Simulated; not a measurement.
# V_Ti (−2) in a 96-atom cell of TiO2 (Pbcn), part 2 of 2

Wanted: the geometry of V_Ti at charge −2 in TiO2 (Pbcn), and the states that it brings. We take a cell of 96 host atoms with 1 Ti taken out.

Plane-wave PAW DFT, r2SCAN; relaxation and single points of a defect supercell at fixed charge in a uniform background.

So far: Starting point; Relaxation, r2SCAN.

## 3. Levels and charges at this geometry

Level of this step: plane-wave PAW DFT, r2SCAN; single point of a charged defect supercell on the structure relaxed with r2SCAN; PAW set soft_1.

Defect states can disperse in a cell of this size, so the energy is taken again at a 2×2×2 shifted mesh, on the relaxed structure. This run also reports how far each state near the gap is spread, and the spin density at the nuclei.

The sampling is now a 2×2×2 shifted mesh.

qm2_M2.point/input.yaml

```yaml
crystal:
  checkpoint: "../qm2_M2.relax.run"
  host: checkpoint
total_charge: -2
basis:
  ecutwfc: 500
  xc_grid: 2
hamiltonian:
  xc: r2scan
  pseudopotentials: { kind: paw, paw: { folder: soft_1 } }
kpoints:
  mp_grid: { grid: [2, 2, 2], shift: [0.5, 0.5, 0.5] }
magnetization:
  spin_polarized: true
  initial_magnetization: 2
  spin_locking: { lock_magnetization: hard }
scf:
  occupations: { method: fermi_dirac, width: 0.01 }
  max_iter: 80
output:
  forces: true
  eigenvalues: true
  charged_corrections:
    epsilon: [8.12, 6.56, 7.66]
    static_epsilon: [96.87, 32.6, 88.34]
    defect_position: [0.5, 0.412091, 0.625]
  eigenstates: { localisation: true }
  populations: true
  efg: {}
checkpoint:
  read: "../qm2_M2.relax.run"
  write: "../qm2_M2.point.run"
  compress: false
  write_wavefunctions: false
  write_every: 100000
```

The run is started by

```console
dft run input.yaml --threads 32 --pin off --max-ram 56524MiB --backend cuda --events-out ev --progress --plain --runs-dir out --max-vram 78GiB
```

Numbers of over 12 decimals in the logs are rounded to 6 here.

Log:

```text
[...]
crystal.checkpoint: the structure is that of <dir>, a `relax` run, at its step 11: its result, under r2scan at a charge of -2 e; 95 atoms read, 0 with a starting moment; crystal.structure_sha256 for this input is
[...]
Crystal: 95 atoms, lattice volume = 981.528 Å³
Basis set: ecut = 500 eV, 24899 PW (Γ), exchange–correlation on 144×162×144 points (8 copies of the dense FFT grid, shifted against one another)
Bands: 475, of which v1, the nominal top of the filled ones, is band 379 counted from 1 (378 counted from 0)
Symmetry: 1 space group operations
[...]
k-points: 4 of 8 (time reversal used)
[...]
Stability of the state it starts from, as read at its close in the collinear treatment: not read, because the mixer in use, unlike msr1, does not test its closes by its own steps (another_mixer); its run was given moments
Starting moments: Σ|m| = 2 μB on 95 of 95 sites; this step starts from the density that it was given
[...]
iter 1 solved again at ethr=1.45e-7 eV; its pass at ethr=3.10e-3 eV (dr2=1.10e-3 eV) is discarded
SCF iter   1: F=—  HF=-114144.528631 eV  |F-HF|=—  |Δ(HF+E_count)|=         —  Δρ=8.65e-5 (↑6.57e-5 ↓8.65e-5)  dr2=1.46e-4  dr2_τ=1.88e-6  dr2_m=6.40e-6  M=2.000 μB ∫|m|=2.448 μB  β_m=1.20  ethr=1.45e-7  ⟨swp⟩=4.0  Hψ=25062  notcnv=0
[...]
SCF 1 converged in 7 iterations: F = -114144.535502 eV  dr2 = 7.84e-8
[...]
SCF converged after 7 iterations
[...]
--- Löwdin populations: 95 sites ---
  site symbol       q [e]    m [muB]
     0     Ti     10.5374    -0.0406
     1     Ti     10.5281    -0.0028
  [... 14 atoms left out ...]
    16      O      6.4103     0.8763
  [... 1 atom left out ...]
    18      O      6.5810     0.0020
  [... 1 atom left out ...]
    20      O      6.7098     0.0145
  [... 25 atoms left out ...]
    46      O      6.5930     0.0068
  [... 6 atoms left out ...]
    53      O      6.5812     0.0019
  [... 5 atoms left out ...]
    59      O      6.7091     0.0147
  [... 6 atoms left out ...]
    66      O      6.4104     0.8757
  [... 7 atoms left out ...]
    74     Ti     10.5241    -0.0011
  [... 11 atoms left out ...]
    86     Ti     10.5238    -0.0011
  [... 5 atoms left out ...]
    92      O      6.5930     0.0067
  [... 2 atoms left out ...]
  spilling = 0.003257 (of n_electrons = 758.000000)
```

The job ended after 11 s (1 × NVIDIA GB200 with 32 threads of Arm Neoverse V2, shared host; peak memory 3.5 GiB).

Under r2SCAN at a 2×2×2 shifted mesh the largest force component on this structure is 0.03 eV/Å.

States next to the filling edge at the first k-point, on the run's own zero (eigenstates.tsv). The participation number counts the atoms that a state is spread over, of 95; bands count from 0.

```
spin  band  energy (eV)  occupation  participation  largest share on  share
down   372        8.021        1.00           47.8               O92   0.05
down   373        8.033        1.00           46.6               O30   0.05
down   374        8.069        1.00           37.3               O80   0.06
down   375        8.092        1.00           29.4               O19   0.08
down   376        8.144        1.00           37.0               O19   0.06
down   377        8.193        1.00           21.5               O81   0.12
down   378        9.366        0.00            4.8               O67   0.34
down   379        9.468        0.00            4.6               O17   0.35
down   380       11.382        0.00           29.6              Ti63   0.07
down   381       11.417        0.00           26.6              Ti37   0.11
down   382       11.432        0.00           26.8              Ti72   0.09
  up   374        7.993        1.00           42.4               O92   0.05
  up   375        8.007        1.00           41.5               O30   0.07
  up   376        8.055        1.00           37.4               O95   0.06
  up   377        8.081        1.00           29.2               O19   0.08
  up   378        8.117        1.00           34.0               O35   0.06
  up   379        8.183        1.00           23.0               O81   0.11
  up   380       11.379        0.00           30.0              Ti63   0.07
  up   381       11.418        0.00           26.8              Ti37   0.11
  up   382       11.430        0.00           26.7              Ti72   0.09
  up   383       11.443        0.00           30.8              Ti25   0.07
  up   384       11.455        0.00           30.7              Ti52   0.07
```

Under r2SCAN at the first k-point of a 2×2×2 shifted mesh, the highest filled state is spin down, spread over 22 of 95 atoms, and the lowest empty one, 1.17 eV above it, is spin down, spread over 5 of 95 atoms.

Valence electrons by atom (Löwdin), nearest atoms first, with the excess over far atoms of the same element, which can also hold differences between inequivalent host sites (the log counts sites from 0):

```csv
atom,distance from the centre (Å),electrons,excess
O67,1.97,6.410,-0.313
O17,1.97,6.410,-0.313
O19,2.13,6.581,-0.142
O54,2.14,6.581,-0.142
O93,2.22,6.593,-0.130
O47,2.22,6.593,-0.130
Ti87,2.92,10.524,-0.007
Ti75,2.93,10.524,-0.007
```

The largest moments in the atoms' spheres: O17 0.74, O67 0.73, O64 0.06, O20 0.06, O23 0.04, O69 0.04 μB.

Isotropic hyperfine couplings from the contact spin densities (Fermi contact term with core polarisation, no dipolar part), the largest:

```csv
atom,isotope,distance from the centre (Å),contact spin density (e/Å³),A (MHz)
O17,17O,1.97,0.676,-30.4
O67,17O,1.97,0.675,-30.3
O64,17O,3.54,0.129,-5.8
O20,17O,3.54,0.128,-5.7
O9,17O,4.24,0.0972,-4.4
O71,17O,4.24,0.0950,-4.3
O23,17O,4.09,0.0712,-3.2
O69,17O,4.09,0.0699,-3.1
Ti1,47Ti,3.50,-0.136,2.5
Ti61,47Ti,3.50,-0.136,2.5
```

From the caveats of place-levels on the r2SCAN run of this state at a 2×2×2 shifted mesh, each cut to its opening words:

- charge −2 (2 μB): it parts from the run at its places by a charge that spreads by about 2.9 Å along one vector (1.6 Å or more is wide), by its potential at epsilon [8.12, 6.56, [...]
- charge −2 (2 μB): the far atoms show a dipole or second moment of the defect's charge, for which the correction takes or leaves out 0.267 eV: further moments aren't read, and [...]
- charge −2 (2 μB): its displacements don't fall off away from the defect: farther atoms stand 0.041 Å off the host's places
- charge −2 (2 μB): flagged: stability check not made

## 4. Outcome

| Quantity | Value |
| --- | --- |
| charge | −2 |
| total moment | 2.00 μB, locked in the input |
| energy gained in the first finished relaxation of this state as set up | 3.85 eV, from the randomly displaced start |
| largest displacement from the ideal sites | 0.20 Å |
| atoms nearest to the centre | O 1.97, O 1.97, O 2.13, O 2.14, O 2.22, O 2.22 Å |
| highest filled state at the first k-point | spin down, spread over 22 of 95 atoms |
| lowest empty state at the first k-point | 1.17 eV above it, spin down, spread over 5 of 95 atoms |
| largest moment in an atom's sphere | 0.74 μB on O17; 1 other comes within a tenth of that |

What this shows: At charge −2 the cell relaxes by 3.85 eV from its start (a figure that depends in part on that start) in its first finished relaxation; after the last one (r2SCAN) atoms stand up to 0.20 Å from the ideal sites; at the first k-point the highest filled state is spread over 22 of 95 atoms and the lowest empty one lies 1.17 eV above it. place-levels (r2SCAN) holds charge −2 at 2 μB (lowest) and 0 μB (0.58 eV over the lowest), and puts (−1/−2) at 0.24 eV (no change of the lowest state) and (−2/−3) at 0.26 eV (no change of the lowest state) above the valence top, with a gap of 3.05 eV. The energy fell by 3.850 eV from the randomly displaced start; against the sites as typed, Ti87 ends farthest off, by 0.20 Å, once the mean shift is taken out. Against a neutral run at the same places, place-levels reads the difference in charge as wide (2.94 Å where it is widest against the cell, wide from 1.57 Å); the carrier so read can be that of either run. Limits: r2SCAN makes the gap too small and tends to spread out bound carriers.

[Logs are printed without paths, hosts, clocks, repeated set-up lines and the standing remarks that a program may print on its own settings, such as how far it seeks lower states.]

[Hosts, paths, dates, database ids (printed as entryN), source tags and the programs' standing remarks are cut or masked in the printed files.]

[A defect's name tells the site on which it was built; relaxed atoms can leave that site.]

[For some hosts the program warned that the k-mesh of the response run may be too coarse for force constants and the static dielectric constant; such warnings are not shown here.]
